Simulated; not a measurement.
# Charge state 0 of V_O (site 1) in Ba2ZrO4 (I4/mmm)

How does the lattice of Ba2ZrO4 (I4/mmm) respond to V_O (site 1) at charge 0, and which states lie at the filling edge? The model is a cell of 28 host atoms with 1 O taken out.

Method: plane-wave PAW DFT, PBEsol; relaxation and single points of a defect supercell.

## 1. The structure

The cell holds 27 atoms: 8 Ba, 4 Zr and 15 O. Its edges and angles: a = 8.344 Å, b = 8.344 Å, c = 7.286 Å, α = 106.6°, β = 106.6°, γ = 90.0°. It derives from Ba2ZrO4 (space group I4/mmm). Nearest the centre at fractional (0.421, 0.421, 0.683): Zr23 at 2.11 Å, Ba1 at 2.59 Å, Ba8 at 2.95 Å, Ba2 at 2.95 Å, Ba22 at 2.95 Å, Ba15 at 2.95 Å, O12 at 2.97 Å, O20 at 2.97 Å.

Structure file:

```xyz
27
Lattice="0.0000 -8.3441 0.0000 8.3441 0.0000 0.0000 -2.0860 2.0860 6.6624" Properties=species:S:1:pos:R:3 pbc="T T T"
Ba    2.0860   -2.0860    1.9597
Ba    0.0000    0.0000    4.7026
Zr    0.0000    0.0000    0.0000
O     0.0000    0.0000    2.1092
O     0.0000   -2.0860    0.0000
O     2.0860    0.0000    0.0000
Ba    6.2581   -2.0860    1.9597
Ba    4.1721    0.0000    4.7026
Zr    4.1721    0.0000    0.0000
O     6.2581   -2.0860    4.5532
O     4.1721    0.0000    2.1092
O     4.1721   -2.0860    0.0000
O     6.2581    0.0000    0.0000
Ba    2.0860   -6.2581    1.9597
Ba    0.0000   -4.1721    4.7026
Zr    0.0000   -4.1721    0.0000
O     2.0860   -6.2581    4.5532
O     0.0000   -4.1721    2.1092
O     0.0000   -6.2581    0.0000
O     2.0860   -4.1721    0.0000
Ba    6.2581   -6.2581    1.9597
Ba    4.1721   -4.1721    4.7026
Zr    4.1721   -4.1721    0.0000
O     6.2581   -6.2581    4.5532
O     4.1721   -4.1721    2.1092
O     4.1721   -6.2581    0.0000
O     6.2581   -4.1721    0.0000
```

The host's dielectric constants go in as inputs: (4.51, 4.51, 4.67) for the electrons alone, (57.83, 57.83, 21.31) with the ions, computed on the host (DFPT, PBEsol).

The cell's shortest repeat is 7.3 Å.

Spin is on, and the cell's moment is fixed at 2 μB.

## 2. Relaxation, PBEsol

Random displacements of about 0.05 Å break the site symmetry at the start, so that the relaxation can reach a distorted minimum if there is one. Forces are taken on a 2×2×2 shifted mesh. The moment is locked at 2 μB to get this spin state; other moments, where tried, are runs of their own.

q0_M2.relax/input.yaml

```yaml
crystal:
  lattice:
    - [0.0, -4.17205938, 0.0]
    - [4.17205938, 0.0, 0.0]
    - [-2.08602969, 2.08602969, 6.66236898]
  atoms:
    - { symbol: Ba, position: [0.64707396, 0.64707396, 0.29414793] }
    - { symbol: Ba, position: [0.35292604, 0.35292604, 0.70585207] }
    - { symbol: Zr, position: [0.0, 0.0, 0.0] }
    - { symbol: O, position: [0.8417087, 0.8417087, 0.6834174] }
    - { symbol: O, position: [0.1582913, 0.1582913, 0.3165826] }
    - { symbol: O, position: [0.5, 0.0, 0.0] }
    - { symbol: O, position: [0.0, 0.5, 0.0] }
  supercell: [2, 2, 1]
  defects: [{ vacancy: 3 }]
basis:
  ecutwfc: 420
  xc_grid: 2
hamiltonian:
  xc: pbesol
  pseudopotentials: { kind: paw, paw: { folder: soft_1 }, xc_functional: pbe }
kpoints:
  mp_grid: { grid: [2, 2, 2], shift: [0.5, 0.5, 0.5] }
magnetization:
  spin_polarized: true
  initial_magnetization: 2
  spin_locking: { lock_magnetization: hard }
scf:
  occupations: { method: fixed }
  max_iter: 80
output:
  forces: true
  charged_corrections:
    epsilon: [4.51, 4.51, 4.67]
    static_epsilon: [57.83, 57.83, 21.31]
relax:
  f_tol: 0.02
  max_steps: 80
  random_displacement: { amplitude: 0.05, seed: 5273 }
checkpoint:
  write: "../q0_M2.relax.run"
  compress: false
  write_wavefunctions: true
  write_every: 100000
```

Run with:

```
$ dft run input.yaml --threads 4 --pin off --max-ram 15073MiB --backend cpu --events-out ev --progress --plain --runs-dir out
```

Numbers of over 12 decimals in the logs are rounded to 6 here.

Log:

```text
[... repeated set-up lines and file paths are left out, and long positions are rounded to six places ...]
Engine: dft, x86_64-unknown-linux-gnu
Pseudopotentials: kind: paw
Pseudopotential: Ba, paw, valence charge 10, recommended cutoff 420 eV (normal), soft_1/Ba.paw
Pseudopotential: Zr, paw, valence charge 12, recommended cutoff 420 eV (normal), soft_1/Zr.paw
Pseudopotential: O, paw, valence charge 6, recommended cutoff 420 eV (normal), soft_1/O.paw
Functional definition: PBEsol
  exchange = pbesol_x
  correlation = pbesol_c
Crystal: 27 atoms, lattice volume = 463.863 Å³
Basis set: ecut = 420 eV, 9053 PW (Γ), exchange–correlation on 120×120×100 points (8 copies of the dense FFT grid, shifted against one another)
Bands: 137, of which v1, the nominal top of the filled ones, is band 109 counted from 1 (108 counted from 0)
Symmetry: 1 space group operations
k-points: 4 of 8 (time reversal used)
Non-local potential: Ba, projectors of the file, l = 0: 3, l = 1: 2, l = 2: 2, l = 3: 2
Non-local potential: Zr, projectors of the file, l = 0: 3, l = 1: 2, l = 2: 2, l = 3: 1
Non-local potential: O, projectors of the file, l = 0: 2, l = 1: 2, l = 2: 1
PAW form: soft (Blöchl's): semilocal exchange-correlation on the pseudo side does not see the compensation charge
PAW frozen core: Ba, regenerated for the run's functional, and the local potential with it (the file was generated under x = pbe(κ = 0.804, μ = 0.219515), c = pbe(β = 0.066725))
PAW frozen core: Zr, regenerated for the run's functional, and the local potential with it (the file was generated under x = pbe(κ = 0.804, μ = 0.219515), c = pbe(β = 0.066725))
PAW frozen core: O, regenerated for the run's functional, and the local potential with it (the file was generated under x = pbe(κ = 0.804, μ = 0.219515), c = pbe(β = 0.066725))
PAW one-centre angular grid: Ba, 194 points (default); XC on 64 Gauss nodes
PAW one-centre angular grid: Zr, 590 points (default); XC on 64 Gauss nodes
PAW one-centre angular grid: O, 110 points (default); XC on 64 Gauss nodes
Initial density: superposition of atomic densities (chi_scale 0.1, normalization cell, long waves kept (reshape's long-wave potential 0.24 eV rms))
Starting moments: Σ|m| = 2 μB on 27 of 27 sites
Initial wavefunctions: pseudopotential atomic-orbital guess
Functional: x = pbesol(κ = 0.804, μ = 0.123457), c = pbesol(β = 0.046)
SCF iter   1: F=—  HF=-71878.804169 eV  |F-HF|=—  |Δ(HF+E_count)|=         —  Δρ=4.29e-2 (↑4.29e-2 ↓3.98e-2)  dr2=3.41e1  dr2_m=9.26e-2  M=2.000 μB ∫|m|=2.012 μB  β_m=0.30  ethr=3.10e-3  ⟨swp⟩=5.0  Hψ=3700  notcnv=0  defer=200
preconditioner: auto → Resta (q_TF=auto, 2.406 Å⁻¹)  ε∞=4.7  [insulator: Δε(μ)=0.053 eV  Ē_g=11.670 eV  n_scr=114 (ndim 8)  ℏωp=22.5 eV  f_vac=0.000  ε∞_Penn≈4.7]
spin=Collinear: Resta preconditioning applied to the charge; magnetization (m = ρ↑ − ρ↓) channel mixes plain (no charge-response kernel on spin).
SCF iter   2: F=—  HF=-71873.277889 eV  |F-HF|=—  |Δ(HF+E_count)|=    5.53e0  Δρ=1.56e-2 (↑1.56e-2 ↓1.46e-2)  dr2=6.59e0  dr2_m=6.94e-2  M=2.000 μB ∫|m|=2.014 μB  β_m=0.37  ethr=3.10e-3  ⟨swp⟩=3.0  Hψ=1896  notcnv=0  defer=204
SCF iter   3: F=—  HF=-71872.671797 eV  |F-HF|=—  |Δ(HF+E_count)|=   6.06e-1  Δρ=8.65e-3 (↑8.39e-3 ↓8.65e-3)  dr2=1.90e0  dr2_m=3.39e-2  M=2.000 μB ∫|m|=2.009 μB  β_m=0.58  ethr=3.02e-3  ⟨swp⟩=2.5  Hψ=1221  notcnv=0  defer=204
SCF iter   4: F=—  HF=-71872.650683 eV  |F-HF|=—  |Δ(HF+E_count)|=   2.11e-2  Δρ=3.11e-3 (↑3.11e-3 ↓2.93e-3)  dr2=1.73e-1  dr2_m=4.38e-3  M=2.000 μB ∫|m|=2.025 μB  β_m=0.64  ethr=8.72e-4  ⟨swp⟩=3.0  Hψ=1671  notcnv=0  defer=206
SCF iter   5: F=—  HF=-71872.663626 eV  |F-HF|=—  |Δ(HF+E_count)|=   1.29e-2  Δρ=1.92e-3 (↑1.92e-3 ↓1.86e-3)  dr2=5.99e-2  dr2_m=6.30e-4  M=2.000 μB ∫|m|=2.037 μB  β_m=0.62  ethr=7.94e-5  ⟨swp⟩=2.5  Hψ=1705  notcnv=0  defer=208
SCF iter   6: F=—  HF=-71872.664678 eV  |F-HF|=—  |Δ(HF+E_count)|=   1.05e-3  Δρ=5.63e-4 (↑5.63e-4 ↓4.78e-4)  dr2=5.63e-3  dr2_m=1.60e-4  M=2.000 μB ∫|m|=2.047 μB  β_m=0.72  ethr=2.75e-5  ⟨swp⟩=2.5  Hψ=1608  notcnv=0  defer=208
SCF iter   7: F=—  HF=-71872.667470 eV  |F-HF|=—  |Δ(HF+E_count)|=   2.79e-3  Δρ=2.72e-4 (↑2.72e-4 ↓2.21e-4)  dr2=1.13e-3  dr2_m=2.66e-5  M=2.000 μB ∫|m|=2.052 μB  β_m=0.78  ethr=2.58e-6  ⟨swp⟩=2.0  Hψ=1781  notcnv=0  defer=208
SCF iter   8: F=—  HF=-71872.667861 eV  |F-HF|=—  |Δ(HF+E_count)|=   3.91e-4  Δρ=1.90e-4 (↑1.90e-4 ↓1.88e-4)  dr2=6.10e-4  dr2_m=2.72e-6  M=2.000 μB ∫|m|=2.053 μB  β_m=0.67  ethr=5.20e-7  ⟨swp⟩=2.0  Hψ=1618  notcnv=0  defer=208
SCF iter   9: F=—  HF=-71872.667801 eV  |F-HF|=—  |Δ(HF+E_count)|=   6.04e-5  Δρ=4.29e-5 (↑4.20e-5 ↓4.29e-5)  dr2=3.43e-5  dr2_m=7.34e-7  M=2.000 μB ∫|m|=2.053 μB  β_m=0.80  ethr=2.80e-7  ⟨swp⟩=2.0  Hψ=1547  notcnv=0  defer=208
SCF iter  10: F=—  HF=-71872.667820 eV  |F-HF|=—  |Δ(HF+E_count)|=   1.96e-5  Δρ=3.93e-5 (↑3.93e-5 ↓2.04e-5)  dr2=1.59e-5  dr2_m=1.28e-6  M=2.000 μB ∫|m|=2.053 μB  β_m=0.73  ethr=4.59e-9  ⟨swp⟩=4.0  Hψ=3235  notcnv=0
SCF iter  11: F=—  HF=-71872.667822 eV  |F-HF|=—  |Δ(HF+E_count)|=   1.20e-6  Δρ=2.51e-5 (↑2.51e-5 ↓1.79e-5)  dr2=6.99e-6  dr2_m=4.33e-7  M=2.000 μB ∫|m|=2.053 μB  β_m=0.71  ethr=4.59e-9  ⟨swp⟩=4.0  Hψ=3227  notcnv=0
SCF iter  12: F=—  HF=-71872.667822 eV  |F-HF|=—  |Δ(HF+E_count)|=   3.60e-7  Δρ=1.67e-5 (↑1.67e-5 ↓7.13e-6)  dr2=2.99e-6  dr2_m=2.53e-7  M=2.000 μB ∫|m|=2.053 μB  β_m=0.85  ethr=3.21e-9  ⟨swp⟩=3.0  Hψ=2852  notcnv=0
SCF iter  13: F=—  HF=-71872.667823 eV  |F-HF|=—  |Δ(HF+E_count)|=   8.04e-7  Δρ=1.03e-5 (↑1.03e-5 ↓5.58e-6)  dr2=1.42e-6  dr2_m=6.67e-8  M=2.000 μB ∫|m|=2.053 μB  β_m=0.92  ethr=1.37e-9  ⟨swp⟩=3.2  Hψ=2874  notcnv=0
SCF iter  14: F=-71872.667822 eV  HF=-71872.667823 eV  |F-HF|=3.95e-7  |Δ(HF+E_count)|=   3.58e-8  Δρ=5.64e-6 (↑5.64e-6 ↓5.47e-6)  dr2=4.89e-7  dr2_m=3.74e-9  M=2.000 μB ∫|m|=2.053 μB  ethr=6.50e-10  ⟨swp⟩=3.0  Hψ=2852  notcnv=0
SCF 1 converged in 14 iterations: F = -71872.667822 eV  dr2 = 4.89e-7
  greatest PAW one-centre occupation: 0.997 electrons in one spin orbital (limit 2), on the Zr atom at site 15 (counted from 0), in its partial waves of l = 0
relax step   1: F+E_penalty+E_count = -71872.66782244 eV  Δ(F+E_penalty+E_count) = +0.000e0 eV  max|allowed force component| = 1.699e0 eV/Å  Δτ_max = 0.0000 Å  (14 SCF iters, dr2 threshold 1.00e-5 eV, accepted)
[... the SCF cycles and remarks between the steps are left out from here to the last step ...]
relax step   2: F+E_penalty+E_count = -71873.23691714 eV  Δ(F+E_penalty+E_count) = -5.691e-1 eV  max|allowed force component| = 1.129e0 eV/Å  Δτ_max = 0.1950 Å  (9 SCF iters, dr2 threshold 1.00e-4 eV, accepted)
[...]
relax step  10: F+E_penalty+E_count = -71873.43568986 eV  Δ(F+E_penalty+E_count) = -5.890e-4 eV  max|allowed force component| = 2.473e-2 eV/Å  Δτ_max = 0.0104 Å  (11 SCF iters, accepted)
relax step  11: F+E_penalty+E_count = -71873.43542582 eV  Δ(F+E_penalty+E_count) = +2.640e-4 eV  max|allowed force component| = 4.370e-2 eV/Å  Δτ_max = 0.0171 Å  (8 SCF iters, rejected (line search))
SCF iter   1: F=—  HF=-71873.436217 eV  |F-HF|=—  |Δ(HF+E_count)|=         —  Δρ=2.66e-4 (↑2.66e-4 ↓2.33e-4)  dr2=1.21e-3  dr2_m=9.62e-6  M=2.000 μB ∫|m|=2.081 μB  β_m=0.30  ethr=9.23e-6  ⟨swp⟩=5.0  Hψ=2200  notcnv=0  defer=208
SCF iter   2: F=—  HF=-71873.436048 eV  |F-HF|=—  |Δ(HF+E_count)|=   1.69e-4  Δρ=1.76e-4 (↑1.76e-4 ↓1.56e-4)  dr2=5.45e-4  dr2_m=4.31e-6  M=2.000 μB ∫|m|=2.081 μB  β_m=0.56  ethr=5.57e-7  ⟨swp⟩=1.0  Hψ=1176  notcnv=0  defer=208
SCF iter   3: F=—  HF=-71873.435920 eV  |F-HF|=—  |Δ(HF+E_count)|=   1.28e-4  Δρ=6.48e-5 (↑6.48e-5 ↓6.26e-5)  dr2=8.39e-5  dr2_m=3.30e-7  M=2.000 μB ∫|m|=2.081 μB  β_m=0.53  ethr=2.50e-7  ⟨swp⟩=2.0  Hψ=1508  notcnv=0  defer=170
SCF iter   4: F=—  HF=-71873.436129 eV  |F-HF|=—  |Δ(HF+E_count)|=   2.09e-4  Δρ=1.66e-5 (↑1.66e-5 ↓1.66e-5)  dr2=5.05e-6  dr2_m=3.41e-8  M=2.000 μB ∫|m|=2.081 μB  β_m=0.69  ethr=3.85e-8  ⟨swp⟩=2.0  Hψ=1573  notcnv=0  defer=170
SCF iter   5: F=—  HF=-71873.436130 eV  |F-HF|=—  |Δ(HF+E_count)|=   3.59e-7  Δρ=6.46e-6 (↑6.46e-6 ↓6.37e-6)  dr2=6.93e-7  dr2_m=5.32e-9  M=2.000 μB ∫|m|=2.081 μB  β_m=0.70  ethr=2.31e-9  ⟨swp⟩=2.0  Hψ=1534  notcnv=0  defer=170
SCF iter   6: F=—  HF=-71873.436130 eV  |F-HF|=—  |Δ(HF+E_count)|=   8.04e-8  Δρ=3.40e-6 (↑3.40e-6 ↓3.21e-6)  dr2=1.72e-7  dr2_m=1.02e-9  M=2.000 μB ∫|m|=2.081 μB  β_m=0.65  ethr=3.18e-10  ⟨swp⟩=2.0  Hψ=1606  notcnv=0  defer=170
SCF iter   7: F=-71873.436130 eV  HF=-71873.436130 eV  |F-HF|=5.06e-9  |Δ(HF+E_count)|=  8.15e-10  Δρ=1.14e-6 (↑1.14e-6 ↓1.14e-6)  dr2=2.13e-8  dr2_m=2.03e-10  M=2.000 μB ∫|m|=2.081 μB  ethr=4.59e-11  ⟨swp⟩=4.0  Hψ=3228  notcnv=0
SCF 12 converged in 7 iterations: F = -71873.436130 eV  dr2 = 2.13e-8
relax step  12: F+E_penalty+E_count = -71873.43612990 eV  Δ(F+E_penalty+E_count) = -4.400e-4 eV  max|allowed force component| = 1.092e-2 eV/Å  Δτ_max = 0.0084 Å  (7 SCF iters, accepted)
NSCF: frozen V_eff on 4 k-points
the band table was solved once a step of the walk had ended and its energy, with any forces and stress, was formed, with the checks that follow a solve (5728 applications of the Hamiltonian). They found nothing against the state; [...]
SCF converged after 7 iterations
Stability checked in part: among states of this total moment the steps that led to this state did not find it unstable. No probe was made; neither looks for a lower state of another moment (fixed_total_moment; see scf.lower_state_search)
Magnetization: 2.0000 μB (110.0000 up, 108.0000 down)
Absolute magnetization: 2.0843 μB (∫|ρ↑−ρ↓|, with the PAW one-centre terms)
Spin contamination: 0.0029 ħ² per cell (⟨S²⟩ above its minimum at these occupations)
Per-site moments (μB) at R_I (Å): [(0.046254, 1.121558), (0.023862, 1.077941), (0.075479, 0.857300), [... 24 left out ...]
Free energy (F): -71873.436130 eV
Harris-Foulkes:  -71873.436130 eV  (|F-HF|=5.06e-9)
Internal energy: -71873.436130 eV  (E = F + TS)
E sigma→0 (E₀):  -71873.436130 eV
Fermi energy:    12.507421 (↑ 12.610490, ↓ 8.877335) eV
--- Per-component energies (eV) ---
  E_band       = -520.471593
  E_kinetic    = 5087.732572
  E_local      = -12061.339574  (includes V_loc(G=0)·N_el)
  E_nonlocal   = 1842.450573
  E_hartree    = 4560.147393
  E_xc         = -3268.879375
  E_vxc        = -3144.131441  (∫ρ·V_xc dr)
  E_paw        = -54869.601086  (= ΣΔE_a)
  E_vpaw       = -1365.489920  (= ΣTr[D̂ρ^β])
  E_aug_tail   = 0.011361  (compensation charges beyond the density's cutoff)
  E_ewald      = -13166.361697
  E_core_change = 2.403703  (= ΣΔE_core)
  E_smearing   = -0.000000  (= −TS)
  E_closure    = -0.000000  (closes the sum)
  Σ components = -71873.436130   (vs F -71873.436130, Δ=0.00e0)
--- Forces (eV/Å), atoms counted from 1 ---
  atom   1  Ba     0.00301003    -0.00124200    -0.00439286
  atom   2  Ba    -0.00236361    -0.00234052     0.00826460
  atom   3  Zr     0.00360905    -0.00602398     0.00292511
  atom   4  O     -0.00047374     0.00193679    -0.00663430
  atom   5  O      0.00158865    -0.00145781     0.00711301
  atom   6  O      0.00032238     0.00398545    -0.00026627
  atom   7  Ba    -0.00362314    -0.00755974    -0.00377149
  atom   8  Ba     0.00197223    -0.00013489     0.00051023
  atom   9  Zr    -0.00632573     0.00042647     0.00108532
  atom  10  O      0.00112099     0.00212145     0.00768027
  atom  11  O      0.00072508    -0.00145131     0.00240716
  atom  12  O      0.00198496    -0.00294379    -0.00644117
  atom  13  O     -0.00166048    -0.00037650    -0.00398495
  atom  14  Ba     0.00183006     0.00023699    -0.00113522
  atom  15  Ba     0.00388516     0.00197079    -0.00244229
  atom  16  Zr    -0.00395220     0.00747447    -0.00037052
  atom  17  O     -0.00173242     0.00000530     0.00831988
  atom  18  O     -0.00023305    -0.00244059    -0.00185204
  atom  19  O      0.00214132    -0.00042131    -0.00541718
  atom  20  O     -0.00046178    -0.00125307    -0.00196967
  atom  21  Ba    -0.00105701     0.00320394     0.00287549
  atom  22  Ba    -0.00236016     0.00407573     0.00420473
  atom  23  Zr     0.00328355     0.01092247     0.00275928
  atom  24  O     -0.00213883    -0.00050633    -0.00429338
  atom  25  O      0.00054073    -0.00185116    -0.00482931
  atom  26  O      0.00082396    -0.00582350     0.00337959
  atom  27  O     -0.00045307    -0.00051040    -0.00372663
  max |Σ_I F_I| component: 2.29e-5 eV/Å
--- Band table (eV; the first three rows and the last of 8) ---
  k-point 0 ↑: bands = ["-37.7326", "-37.5436", "-37.5425", "-37.5266", [... 129 left out ...] "15.7382", "15.8384", "15.9327", "16.0527"]
  k-point 1 ↑: bands = ["-37.7326", "-37.5436", "-37.5425", "-37.5266", [... 129 left out ...] "15.7757", "15.8202", "15.9676", "15.9992"]
  [... further k-points left out ...]
--- Relaxed structure (12 steps of the walk, 8 accepted, 0 SCFs on fresh bases) ---
  F+E_penalty+E_count = -71873.43612990 eV   max|allowed force component| = 1.092e-2 eV/Å
  atoms:
    - { symbol: Ba, position: [0.306810, 0.314418, 0.275000] }
    - { symbol: Ba, position: [0.173286, 0.169587, 0.709795] }
    - { symbol: Zr, position: [-0.000433, -0.000952, 0.000406] }
    - { symbol: O, position: [0.078955, 0.083890, 0.317892] }
    - { symbol: O, position: [0.250950, 0.000169, 0.002449] }
    - { symbol: O, position: [-0.000845, 0.248640, -0.003739] }
    - { symbol: Ba, position: [0.318569, 0.828366, 0.296048] }
    - { symbol: Ba, position: [0.170878, 0.682285, 0.709324] }
    - { symbol: Zr, position: [-0.000901, 0.498980, -0.002943] }
    - { symbol: O, position: [0.419315, 0.927806, 0.681447] }
    - { symbol: O, position: [0.082036, 0.573896, 0.314413] }
    - { symbol: O, position: [0.251671, 0.495867, -0.010012] }
    - { symbol: O, position: [-1.9195759542322438e-5, 0.750628, 0.003754] }
    - { symbol: Ba, position: [0.826237, 0.318015, 0.294789] }
    - { symbol: Ba, position: [0.683710, 0.168899, 0.709209] }
    - { symbol: Zr, position: [0.499375, -0.001442, -0.002343] }
    - { symbol: O, position: [0.922207, 0.424563, 0.680732] }
    - { symbol: O, position: [0.583648, 0.071630, 0.314736] }
    - { symbol: O, position: [0.749493, -0.002101, -0.003680] }
    - { symbol: O, position: [0.498887, 0.252810, -8.861789406135947e-5] }
    - { symbol: Ba, position: [0.823019, 0.827710, 0.291673] }
    - { symbol: Ba, position: [0.687896, 0.683387, 0.716162] }
    - { symbol: Zr, position: [0.507977, 0.507833, 0.030074] }
    - { symbol: O, position: [0.924768, 0.919409, 0.680831] }
    - { symbol: O, position: [0.581985, 0.589249, 0.325833] }
    - { symbol: O, position: [0.744239, 0.496017, -0.010341] }
    - { symbol: O, position: [0.497020, 0.742074, -0.016176] }
```

The job ended after 2 min (4 threads of AMD EPYC 9R14 (Zen 4), shared host; peak memory 1.8 GiB; 7.6 min of CPU time).

Relaxation path:

```tsv
step	energy less that of the first step (eV)	largest force component (eV/Å)
1	0.0000	1.6989
2	-0.5691	1.1290
3	-0.6979	0.7180
4	-0.7568	0.0698
5	-0.7536	0.0845
6	-0.7646	0.0372
7	-0.7631	0.1093
8	-0.7673	0.0206
9	-0.7522	0.1391
10	-0.7679	0.0247
11	-0.7676	0.0437
12	-0.7683	0.0109
```

Relaxation steps 5, 7, 9, 11 were tried and not accepted.

The atoms that moved most (Å, from the sites as typed, ahead of the random displacement, the mean shift of all atoms taken out):

```tsv
atom	dx	dy	dz	length
Zr23	0.004	-0.002	0.203	0.203
Ba1	-0.035	0.101	-0.125	0.164
O27	-0.031	-0.008	-0.105	0.110
Ba22	0.038	-0.073	0.071	0.109
O25	0.066	-0.003	0.064	0.093
Ba15	-0.069	-0.052	0.025	0.090
Ba2	-0.064	0.036	0.029	0.079
Ba8	0.043	0.055	0.026	0.075
```

The relaxed structure:

```xyz
27
Lattice="0.0000 -8.3441 0.0000 8.3441 0.0000 0.0000 -2.0860 2.0860 6.6624" Properties=species:S:1:pos:R:3 pbc="T T T"
Ba    2.0499   -1.9864    1.8322
Ba   -0.0656    0.0347    4.7289
Zr   -0.0088    0.0045    0.0027
O     0.0369    0.0043    2.1179
O    -0.0037   -2.0888    0.0163
O     2.0825   -0.0007   -0.0249
Ba    6.2944   -2.0406    1.9724
Ba    4.2134    0.0538    4.7258
Zr    4.1697    0.0014   -0.0196
O     6.3202   -2.0773    4.5401
O     4.1328   -0.0286    2.0947
O     4.1585   -2.1209   -0.0667
O     6.2555    0.0080    0.0250
Ba    2.0386   -6.2793    1.9640
Ba   -0.0701   -4.2255    4.7250
Zr   -0.0071   -4.1717   -0.0156
O     2.1226   -6.2750    4.5353
O    -0.0589   -4.2135    2.0969
O    -0.0099   -6.2615   -0.0245
O     2.1097   -4.1630   -0.0006
Ba    6.2981   -6.2589    1.9432
Ba    4.2083   -4.2460    4.7713
Zr    4.1747   -4.1759    0.2004
O     6.2514   -6.2961    4.5359
O     4.2371   -4.1765    2.1708
O     4.1604   -6.2316   -0.0689
O     6.2257   -4.1809   -0.1078
```

The largest force component ends at 0.0109 eV/Å, within the tolerance of 0.02 eV/Å. The energy fell by 0.77 eV, counted from the randomly displaced start.

The atoms nearest to the centre after the run:

```tsv
atom	distance (Å)
Zr23	2.310
Ba1	2.723
O27	2.868
O12	2.895
O26	2.899
O20	2.950
Ba8	3.022
Ba2	3.026
Ba22	3.036
Ba15	3.042
```

(Continued in part 2 of 3.)

[Logs are printed without paths, hosts, clocks, repeated set-up lines and the standing remarks that a program may print on its own settings, such as how far it seeks lower states.]

[Hosts, paths, dates, database ids (printed as entryN), source tags and the programs' standing remarks are cut or masked in the printed files.]

[A defect's name tells the site on which it was built; relaxed atoms can leave that site.]

[For some hosts the program warned that the k-mesh of the response run may be too coarse for force constants and the static dielectric constant; such warnings are not shown here.]
